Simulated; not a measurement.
## Starting-point dependence of the GW gap of AlH3 (R-3c)

How much of the starting functional survives in the G0W0 gap of AlH3 (R-3c)?

Main program and level: unnamed code; G0W0 on several functionals, plane waves, PAW.

In doubt: masses and optical values from hybrid runs of this build are listed as unsure (step 4), which bears on the screening that GW takes from such a start.

### 1. The starting structure

It takes space group R-3c (No. 167, trigonal). The conventional cell has a = 4.449 Å, b = 4.449 Å, c = 11.804 Å, α = 90.00°, β = 90.00°, γ = 120.00°. Al has 6 H at 1.72 Å nearest. Nearest to H lie 2 Al at 1.72 Å. Farther neighbours are not listed.

The cell and positions come from the Crystallography Open Database and are kept as given unless a step says otherwise. The default PAW set here is soft_2. Its files were made with PBE.

### 2. G0W0 on LDA

Now the one-shot GW correction: screening in the RPA, then the self-energy of the levels asked for.

This step: G0W0 on LDA, plane waves, PAW.

File input.yaml:

```yaml
crystal:
  lattice:
    - [2.22465, 1.2844022764, 3.9345666667]
    - [-2.22465, 1.2844022764, 3.9345666667]
    - [0.0, -2.5688045527, 3.9345666667]
  atoms:
    - { symbol: Al, position: [0.0, 0.0, 0.0] }
    - { symbol: Al, position: [0.5, 0.5, 0.5] }
    - { symbol: H, position: [0.878, 0.622, 0.25] }
    - { symbol: H, position: [0.25, 0.878, 0.622] }
    - { symbol: H, position: [0.622, 0.25, 0.878] }
    - { symbol: H, position: [0.122, 0.378, 0.75] }
    - { symbol: H, position: [0.75, 0.122, 0.378] }
    - { symbol: H, position: [0.378, 0.75, 0.122] }
kpoints:
  mp_grid: { grid: [4, 4, 4] }
hamiltonian:
  xc: lda
scf:
  occupations: { method: fixed }
gw:
  n_empty_bands: 433
  ecut_chi: 200.0
  qp_bands: [v2, c2]
  qp_kpoints: band_edges
  screening: { model: contour_deformation }
```

Launch:

```bash
$ dft run input.yaml --threads 3 --pin off --max-ram 64512MiB --backend cuda --events-out ev --progress --plain --runs-dir out --devices 1 --max-vram 24GiB  # rebuilt from the run's record
```

Numbers of over 12 decimals in the logs are rounded to 6 here.

What it wrote:

```text
GPUs: using 1 of 1 available (devices: 1).
Engine: dft, x86_64-unknown-linux-gnu
Pseudopotentials: kind: paw
Pseudopotential: Al, paw, valence charge 3, recommended cutoff 420 eV (normal), Al.paw
Pseudopotential: H, paw, valence charge 1, recommended cutoff 420 eV (normal), H.paw
Functional definition: SPW92
  exchange = slater_x
  correlation = pw_c
device memory: the entry about to start is reckoned to put 0.5 GiB on a device that reports 67.1 GiB free (of which the cap on the GPU budget leaves the run 24.0 GiB)
GPU FFT provider: cuFFT
GPU libraries: cuBLAS 13.8.1, cuFFT 12.4.0, cuSOLVER 12.3.2
Crystal: 8 atoms, lattice volume = 67.454 Å³
Basis set: ecut = 420 eV, 1309 PW (Γ)
Bands: 14, of which v1, the nominal top of the filled ones, is band 6 counted from 1 (5 counted from 0)
Symmetry: 12 space group operations
Space group: R-3c (ITA 167), of the structure as read, at distance tolerance 4.1e-5 Å
k-points: 13 of 64
Non-local potential: Al, projectors of the file, l = 0: 2, l = 1: 2, l = 2: 1
Non-local potential: H, projectors of the file, l = 0: 2, l = 1: 1
PAW form: soft (Blöchl's): semilocal exchange-correlation on the pseudo side does not see the compensation charge
PAW frozen core: Al, regenerated for the run's functional, and the local potential with it (the file was generated under x = pbe(κ = 0.804, μ = 0.219515), c = pbe(β = 0.066725))
PAW one-centre angular grid: Al, 110 points (default); XC on 64 Gauss nodes
PAW one-centre angular grid: H, 110 points (default); XC on 64 Gauss nodes
Initial density: superposition of atomic densities (neutral atoms: chi_scale 0, normalization atom), corrected by the library's trained network
Initial wavefunctions: pseudopotential atomic-orbital guess
GPU buffer pool allocated for 32768 grid points (all kernels)
GPU transforms: local potential and band sums: pruned to the plane-wave sphere, on 32×32×32
Functional: x = slater, c = lda
SCF iter   1: F=—  HF=-1119.660600 eV  |F-HF|=—  |Δ(HF+E_count)|=         —  Δρ=1.25e-2  dr2=7.03e-2  ethr=1.77e-3  ⟨swp⟩=4.2  Hψ=949  notcnv=0  defer=60
preconditioner: auto → none  [insulator: Δε(μ)=1.819 eV  Ē_g=11.051 eV  n_scr=14 (ndim 8)  ℏωp=15.7 eV  f_vac=0.000  ε∞_Penn≈3.0]
SCF iter   2: F=—  HF=-1119.636036 eV  |F-HF|=—  |Δ(HF+E_count)|=   2.46e-2  Δρ=4.10e-3  dr2=7.56e-3  ethr=5.86e-4  ⟨swp⟩=1.7  Hψ=297  notcnv=0  defer=55
SCF iter   3: F=—  HF=-1119.633213 eV  |F-HF|=—  |Δ(HF+E_count)|=   2.82e-3  Δρ=1.59e-4  dr2=1.89e-5  ethr=6.30e-5  ⟨swp⟩=3.0  Hψ=246  notcnv=0  defer=72
SCF iter   4: F=—  HF=-1119.633212 eV  |F-HF|=—  |Δ(HF+E_count)|=   1.20e-6  Δρ=2.43e-5  dr2=1.83e-7  ethr=1.57e-7  ⟨swp⟩=2.0  Hψ=221  notcnv=0  defer=40
iter 5 did not close the SCF: its close was put off for the readings that it lacked (scf_convergence_deferred on its scf_iter line)
SCF iter   5: F=-1119.633212 eV  HF=-1119.633212 eV  |F-HF|=2.07e-9  |Δ(HF+E_count)|=   5.53e-9  Δρ=3.16e-6  dr2=3.68e-9  ethr=1.52e-9  ⟨swp⟩=2.0  Hψ=221  notcnv=0  defer=40
SCF iter   6: F=-1119.633212 eV  HF=-1119.633212 eV  |F-HF|=5.23e-12  |Δ(HF+E_count)|=   2.23e-9  Δρ=1.48e-7  dr2=7.41e-12  ethr=3.07e-11  ⟨swp⟩=5.8  Hψ=1115  notcnv=0
SCF 1 converged in 6 iterations: F = -1119.633212 eV  dr2 = 7.41e-12
  greatest PAW one-centre occupation: 0.398 electrons in one spin orbital (limit 2), on the Al atom at site 1 (counted from 0), in its partial waves of l = 0
device memory: the entry about to start is reckoned to put 0.6 GiB on a device that reports 67.0 GiB free (of which the cap on the GPU budget leaves the run 24.0 GiB)
NSCF: frozen V_eff on 13 k-points, pencils in batches of 32, up to order 56
the band table was solved once the SCF had ended and its energy, with any forces and stress, was formed, with the checks that follow a solve (1055 applications of the Hamiltonian). They found nothing against the state; the energy, forces and stress were not computed again (output.eigenvalues in the input reference)
device memory: the entry about to start is reckoned to put 4.2 GiB on a device that reports 67.0 GiB free (of which the cap on the GPU budget leaves the run 24.0 GiB)
NSCF: frozen V_eff on 13 k-points
G₀W₀ screening: q 1/13
[... further progress lines ...]
device memory: the entry about to start is reckoned to put 0.3 GiB on a device that reports 70.2 GiB free (of which the cap on the GPU budget leaves the run 24.0 GiB)
NSCF: frozen V_eff on 1 k-points
device memory: the entry about to start is reckoned to put 0.3 GiB on a device that reports 70.2 GiB free (of which the cap on the GPU budget leaves the run 24.0 GiB)
NSCF: frozen V_eff on 1 k-points
device memory: the entry about to start is reckoned to put 0.3 GiB on a device that reports 70.2 GiB free (of which the cap on the GPU budget leaves the run 24.0 GiB)
NSCF: frozen V_eff on 1 k-points
SCF converged after 6 iterations
Free energy (F): -1119.633212 eV
Harris-Foulkes:  -1119.633212 eV  (|F-HF|=5.23e-12)
Internal energy: -1119.633212 eV  (E = F + TS)
E sigma→0 (E₀):  -1119.633212 eV
Fermi energy:    1.034421 eV
--- Per-component energies (eV) ---
  E_band       = -26.370644
  E_kinetic    = 130.287238
  E_local      = -91.371062  (includes V_loc(G=0)·N_el)
  E_nonlocal   = 29.127439
  E_hartree    = 22.799401
  E_xc         = -132.074294
  E_vxc        = -128.402119  (∫ρ·V_xc dr)
  E_paw        = -889.346249  (= ΣΔE_a)
  E_vpaw       = -11.603579  (= ΣTr[D̂ρ^β])
  E_aug_tail   = -0.007369  (compensation charges beyond the density's cutoff)
  E_ewald      = -189.159750
  E_core_change = 0.111433  (= ΣΔE_core)
  E_smearing   = -0.000000  (= −TS)
  E_closure    = 0.000000  (closes the sum)
  Σ components = -1119.633212   (vs F -1119.633212, Δ=0.00e0)
--- Band table (eV; the first three rows and the last of 13) ---
  k-point 0: bands = [... 2 lower, -0.7450, -0.7450, 0.9856, 0.9856, 2.9986, 6.6506, 6.7334, 6.7334, ... 4 higher]
  k-point 1: bands = [... 2 lower, -1.1473, -0.8346, 0.2945, 0.5465, 4.0613, 5.8269, 6.7124, 7.2199, ... 4 higher]
  k-point 2: bands = [... 2 lower, -0.6921, -0.6921, -0.3537, -0.3537, 4.7160, 4.7160, 8.4512, 8.4512, ... 4 higher]
  k-point 12: bands = [... 2 lower, -0.2340, -0.2340, -0.2340, -0.2340, 5.5886, 5.5886, 9.2020, 9.2020, ... 4 higher]
--- G₀W₀: contour deformation, 7 samples at zero and on the imaginary axis and 2 off it, 64 q-points, 433 empty bands' worth ---
  eigenvalues of the whole cell's RPA ε∞ on this k-mesh (on a slab, of 1 + 4πα/V) = 4.4943, 4.4943, 4.7440; static W/v taken at q = 0 is 0.218650
  bands read: the sum over 439 bands ends inside a degenerate multiplet in 5 slots, whose members it reads at an even weight; the widest, k=12: bands 439 to 442 (counted from 1) at 1/4 each
  gw.qp_kpoints: band_edges: 11 of 13 stored k-points solved, in 1 pass; an edge of the gap read off the rows below is read off those points alone
    valence top: of the k-points left out ik 7 came nearest to being solved in a further pass, in band 5 (counted from 1, as in the quasiparticle table): it holds the edge there only if its correction is more favourable than any solved in that band by at least 0.405 eV; those differ by 0.148 eV
    conduction bottom: of the k-points left out ik 7 came nearest to being solved in a further pass, in band 7 (counted from 1, as in the quasiparticle table): it holds the edge there only if its correction is more favourable than any solved in that band by at least 1.135 eV; those differ by 0.424 eV
    ik  band        ε_KS         Σx   Σc(E_QP)       V_xc       Z   E_QP_lin       E_QP  E_QP is
     0     5      0.9856   -15.3551     2.0675   -11.8757  0.7688    -0.4532    -0.4263  root
     0     6      0.9856   -15.3551     2.0675   -11.8757  0.7688    -0.4532    -0.4263  root
     0     7      2.9986    -8.2780    -3.6746   -12.8683  0.7978     3.9214     3.9142  root
     0     8      6.6506    -3.6460    -4.2353    -8.5273  0.8063     7.3016     7.2967  root
     1     5      0.2945   -15.4828     2.2432   -11.8750  0.7628    -1.0983    -1.0701  root
     1     6      0.5465   -15.5368     2.1634   -11.9982  0.7654    -0.8558    -0.8286  root
     1     7      4.0613    -7.5390    -3.8261   -12.1867  0.7969     4.8894     4.8829  root
     1     8      5.8269    -5.7918    -4.1535   -10.7266  0.7973     6.6152     6.6082  root
     2     5     -0.3537   -15.7244     2.4218   -11.9724  0.7568    -1.7133    -1.6839  root
     2     6     -0.3537   -15.7244     2.4218   -11.9724  0.7568    -1.7133    -1.6839  root
     2     7      4.7160    -6.1183    -3.9359   -10.8294  0.8021     5.4974     5.4913  root
     2     8      4.7160    -6.1183    -3.9359   -10.8294  0.8021     5.4974     5.4913  root
     3     5     -0.9052   -15.5337     2.5892   -11.6419  0.7495    -2.2400    -2.2078  root
     3     6      1.0344   -15.0306     1.9728   -11.6900  0.7707    -0.3577    -0.3333  root
     3     7      5.1856    -8.0173    -4.0022   -12.7872  0.7874     5.9600     5.9534  root
     3     8      6.5159    -4.1376    -4.1418    -8.8596  0.8043     7.1000     7.0961  root
     4     5     -1.0464   -15.6422     2.6014   -11.7771  0.7484    -2.3419    -2.3101  root
     4     6      0.8908   -15.5924     2.0706   -12.1404  0.7681    -0.5162    -0.4906  root
     4     7      6.2718    -6.3733    -4.2175   -11.3269  0.7898     7.0146     7.0079  root
     4     8      6.7810    -4.9427    -4.2964    -9.9259  0.7956     7.4739     7.4677  root
     6     5     -2.0549   -16.2328     3.1548   -11.7466  0.7311    -3.4303    -3.3863  root
     6     6      0.9820   -14.5868     1.8869   -11.3886  0.7724    -0.3514    -0.3293  root
     6     7      6.3393    -4.8633    -4.0158    -9.3711  0.8017     6.8340     6.8314  root
     6     8      8.3615    -6.6660    -4.6331   -11.9347  0.7680     9.0009     8.9971  root
[...]
11     5      0.3648   -15.7127     2.1914   -12.1817  0.7637    -1.0011    -0.9749  root
    11     6      0.3648   -15.7127     2.1914   -12.1817  0.7637    -1.0011    -0.9749  root
    11     7      6.6529    -5.0487    -4.2581    -9.9956  0.7952     7.3477     7.3417  root
    11     8      6.6529    -5.0487    -4.2581    -9.9956  0.7952     7.3477     7.3417  root
    12     5     -0.2340   -15.8491     2.4295   -12.0651  0.7572    -1.6186    -1.5885  root
    12     6     -0.2340   -15.8491     2.4295   -12.0651  0.7572    -1.6186    -1.5885  root
    12     7      5.5886    -6.0527    -4.1597   -11.0462  0.7985     6.4302     6.4223  root
    12     8      5.5886    -6.0527    -4.1597   -11.0462  0.7985     6.4302     6.4223  root
```

The job ended after 7.9 s (1 × NVIDIA H100 80GB HBM3 (shared by 3 runs) with 3 threads of AMD EPYC 7R13 (Zen 3), shared host; peak memory 1.6 GiB).

In the SCF lines HF is the Harris–Foulkes energy and dr2 the Hartree energy of the density residual, in eV; the loop may stop once dr2 is under the threshold and the program's other checks hold. Hψ counts applications of the Hamiltonian.

This step gave:

```
bands summed                                 : 439
RPA ε∞ on this mesh (eigenvalues)            : 4.494, 4.494, 4.744
plane waves in the screening matrix          : 429
q-points in the mesh                         : 64
G0W0 gap on the mesh                         : 4.244 eV
k of the valence top                         : 0, -0.5, -0.5
k of the conduction bottom                   : 0, 0, 0
starting gap on the mesh                     : 1.964 eV
Z at the valence top                         : 0.7724
Z at the conduction bottom                   : 0.7978
least direct G0W0 gap on the computed points : 4.341 eV
```

The gap on the mesh goes from 1.96 eV to 4.24 eV, a correction of +2.28 eV, though a band edge has moved to another state.

### 3. G0W0 on PBE

The same correction from a different start measures what one shot leaves open.

This step: G0W0 on PBE, plane waves, PAW.

Edit input.yaml of step 2 so:

```diff
@@ -17,3 +17,3 @@
 hamiltonian:
-  xc: lda
+  xc: pbe
 scf:
```

What it wrote:

```text
GPUs: using 1 of 1 available (devices: 1).
[...]
GPU FFT provider: cuFFT
GPU libraries: cuBLAS 13.8.1, cuFFT 12.4.0, cuSOLVER 12.3.2
Crystal: 8 atoms, lattice volume = 67.454 Å³
Basis set: ecut = 420 eV, 1309 PW (Γ)
Bands: 14, of which v1, the nominal top of the filled ones, is band 6 counted from 1 (5 counted from 0)
[... 1 set-up line as in the run before ...]
[...]
k-points: 13 of 64
[...]
GPU buffer pool allocated for 32768 grid points (all kernels)
[...]
SCF iter   1: F=—  HF=-1170.254984 eV  |F-HF|=—  |Δ(HF+E_count)|=         —  Δρ=6.62e-4  dr2=1.24e-4  ethr=1.77e-3  ⟨swp⟩=4.3  Hψ=953  notcnv=0  defer=61
[...]
SCF iter   6: F=-1170.256043 eV  HF=-1170.256043 eV  |F-HF|=5.23e-12  |Δ(HF+E_count)|=   1.57e-9  Δρ=1.35e-7  dr2=7.03e-12  ethr=1.05e-11  ⟨swp⟩=5.7  Hψ=1119  notcnv=0
SCF 1 converged in 6 iterations: F = -1170.256043 eV  dr2 = 7.03e-12
[...]
NSCF: frozen V_eff on 13 k-points, pencils in batches of 32, up to order 56
[...]
NSCF: frozen V_eff on 13 k-points
G₀W₀ screening: q 1/13
[... further progress lines ...]
[...]
SCF converged after 6 iterations
Free energy (F): -1170.256043 eV
[...]
Internal energy: -1170.256043 eV  (E = F + TS)
E sigma→0 (E₀):  -1170.256043 eV
Fermi energy:    1.080463 eV
[...]
--- Band table (eV; the first three rows and the last of 13) ---
  k-point 0: bands = [... 2 lower, -0.6710, -0.6710, 1.0115, 1.0115, 3.3851, 7.0944, 7.0974, 7.0974, ... 4 higher]
  k-point 1: bands = [... 2 lower, -1.0492, -0.7496, 0.3592, 0.5970, 4.4305, 6.2266, 7.1182, 7.5975, ... 4 higher]
  k-point 2: bands = [... 2 lower, -0.6035, -0.6035, -0.2622, -0.2622, 5.1239, 5.1239, 8.7931, 8.7931, ... 4 higher]
  k-point 12: bands = [... 2 lower, -0.1575, -0.1575, -0.1575, -0.1575, 6.0159, 6.0159, 9.5342, 9.5342, ... 4 higher]
[...]
0     5      1.0115   -15.6881     2.1110   -12.1361  0.7729    -0.4565    -0.4295  root
     0     6      1.0115   -15.6881     2.1110   -12.1361  0.7729    -0.4565    -0.4295  root
     0     7      3.3851    -8.1079    -3.5997   -12.4391  0.8040     4.1210     4.1166  root
     0     8      7.0944    -3.5627    -4.1131    -8.0833  0.8119     7.5036     7.5018  root
     1     5      0.3592   -15.7821     2.2825   -12.0647  0.7676    -1.1053    -1.0756  root
     1     6      0.5970   -15.8429     2.2067   -12.2030  0.7699    -0.8644    -0.8362  root
     1     7      4.4305    -7.4412    -3.7445   -11.8464  0.8027     5.0952     5.0912  root
     1     8      6.2266    -5.6891    -4.0517   -10.3318  0.8031     6.8214     6.8176  root
[...]
12     5     -0.1575   -16.1161     2.4593   -12.2169  0.7624    -1.6297    -1.5974  root
    12     6     -0.1575   -16.1161     2.4593   -12.2169  0.7624    -1.6297    -1.5974  root
    12     7      6.0159    -5.9774    -4.0585   -10.6609  0.8039     6.6451     6.6409  root
    12     8      6.0159    -5.9774    -4.0585   -10.6609  0.8039     6.6451     6.6409  root
```

The job ended after 14 s (1 × NVIDIA H100 80GB HBM3 (shared by 3 runs) with 3 threads; peak memory 1.6 GiB).

This step gave:

```
bands summed                                 : 439
RPA ε∞ on this mesh (eigenvalues)            : 4.088, 4.088, 4.293
plane waves in the screening matrix          : 429
q-points in the mesh                         : 64
G0W0 gap on the mesh                         : 4.449 eV
k of the valence top                         : 0, -0.5, -0.5
k of the conduction bottom                   : 0, 0, 0
starting gap on the mesh                     : 2.305 eV
Z at the valence top                         : 0.7762
Z at the conduction bottom                   : 0.8040
least direct G0W0 gap on the computed points : 4.546 eV
```

Against the run with 4×4×4 mesh, 433 empty bands, screening to 200 eV on LDA, the gap moves by +0.21 eV, while the start moved by +0.34 eV.

### 4. G0W0 on HSE06

This step: G0W0 on HSE06, plane waves, PAW.

Edit input.yaml of step 3 so:

```diff
@@ -17,3 +17,3 @@
 hamiltonian:
-  xc: pbe
+  xc: hse06
 scf:
```

What it wrote:

```text
GPUs: using 1 of 1 available (devices: 1).
[...]
davidson cushion auto → on  (no smearing: the cushion is to keep the highest requested band from converging to the state above it; pin scf.eigensolver.cushion to override)
[...]
GPU FFT provider: cuFFT
GPU libraries: cuBLAS 13.8.1, cuFFT 12.4.0, cuSOLVER 12.3.2
Crystal: 8 atoms, lattice volume = 67.454 Å³
Basis set: ecut = 420 eV, 1309 PW (Γ)
[...]
1     7      4.8199    -7.1999    -3.5836   -11.3085  0.8278     5.3468     5.3448  root
     1     8      6.6520    -5.5055    -3.8228    -9.7585  0.8279     7.0838     7.0823  root
[...]
12     5     -1.0129   -16.1877     2.1228   -13.0639  0.7933    -2.0248    -2.0139  root
    12     6     -1.0129   -16.1877     2.1228   -13.0639  0.7933    -2.0248    -2.0139  root
    12     7      6.4549    -5.7546    -3.8281   -10.0324  0.8287     6.9062     6.9045  root
    12     8      6.4549    -5.7546    -3.8281   -10.0324  0.8287     6.9062     6.9045  root
[key lines of the parts left out:]
Free energy (F): -1171.401717 eV
Fermi energy:    0.346311 eV
```

It took 23 s on 1 × NVIDIA H100 80GB HBM3 (shared by 3 runs) with 3 threads; peak memory 1.7 GiB.

Numbers from this step:

```
bands summed                                 : 439
RPA ε∞ on this mesh (eigenvalues)            : 3.444, 3.444, 3.574
plane waves in the screening matrix          : 429
G0W0 gap on the mesh                         : 5.041 eV
k of the valence top                         : 0, -0.5, -0.5
k of the conduction bottom                   : 0, 0, 0
starting gap on the mesh                     : 3.414 eV
least direct G0W0 gap on the computed points : 5.161 eV
```

Against the run with 4×4×4 mesh, 433 empty bands, screening to 200 eV on PBE, the gap moves by +0.59 eV, while the start moved by +1.11 eV.

### 5. Side by side

All on the 4×4×4 mesh with 433 empty bands and screening to 200 eV. Times are wall times on 1 × NVIDIA H100 80GB HBM3 (shared by 3 runs) with 3 threads of AMD EPYC 7R13 (Zen 3), shared host, good to a factor of about two.

| start | starting gap (eV) | shift (eV) | G0W0 gap (eV) | RPA ε∞ (harmonic mean) | Z (valence, conduction) | time |
| --- | --- | --- | --- | --- | --- | --- |
| LDA | 1.96 | +2.28 | 4.24 | 4.57 | 0.77, 0.80 | 7.9 s |
| PBE | 2.30 | +2.14 | 4.45 | 4.15 | 0.78, 0.80 | 14 s |
| HSE06 | 3.41 | +1.63 | 5.04 | 3.49 | 0.81, 0.83 | 23 s |

How the two edges are built up, in eV (the quasiparticle level is the starting level plus Σx plus Σc less Vxc):

| run | edge | start | Σx | Σc | Vxc | Z | QP |
| --- | --- | --- | --- | --- | --- | --- | --- |
| LDA | valence top | 0.98 | -14.59 | 1.89 | -11.39 | 0.77 | -0.33 |
| LDA | conduction bottom | 3.00 | -8.28 | -3.67 | -12.87 | 0.80 | 3.91 |
| PBE | valence top | 1.06 | -15.04 | 1.96 | -11.68 | 0.78 | -0.33 |
| PBE | conduction bottom | 3.39 | -8.11 | -3.60 | -12.44 | 0.80 | 4.12 |
| HSE06 | valence top | 0.35 | -15.23 | 1.72 | -12.48 | 0.81 | -0.68 |
| HSE06 | conduction bottom | 3.76 | -7.87 | -3.46 | -11.93 | 0.83 | 4.36 |

For a hybrid start, Vxc holds its share of exact exchange. Where G0W0 reorders the edges (LDA and PBE), the two states listed lie further apart at the start than the starting gap.

### 6. Summary of results

```json
{
  "G0W0@LDA": "4.24 eV (start 1.96 eV)",
  "G0W0@PBE": "4.45 eV (start 2.30 eV)",
  "G0W0@HSE06": "5.04 eV (start 3.41 eV)",
  "known limits": "not at the basis limit"
}
```

**Reading.** The starting gaps span 1.45 eV and the G0W0 gaps 0.80 eV. Between LDA and HSE06, 0.80 eV of the 1.45 eV survives, 55 %. HSE06 screens less than LDA (ε∞ 3.49 against 4.57). Of the 0.80 eV by which its G0W0 gap is higher, the correlation part gives +0.38 eV, and exchange with the one-particle terms, which follow the orbitals, +0.42 eV. The smallest correction, +1.63 eV, is on HSE06, the start nearest to reproducing itself. Bands and cutoff are finite, so the gap is not at the basis limit. The miss can reach some tenths of an eV and take either sign; the mesh is an error of its own.

[Paths, hosts, dates, memory and timing lines, banners, echoed tables and standing remarks are left out of the program output.]

[Logs are printed without paths, hosts, clocks, repeated set-up lines and the standing remarks that a program may print on its own settings, such as how far it seeks lower states.]

[Runs of the session that timed out or met a known fault of the program may be left out.]

[Cells called generated may have been cut or substituted from an entry of the Crystallography Open Database or the Materials Project.]

[Hosts, paths, dates, database ids (printed as entryN), source tags and the programs' standing remarks are cut or masked in the printed files.]
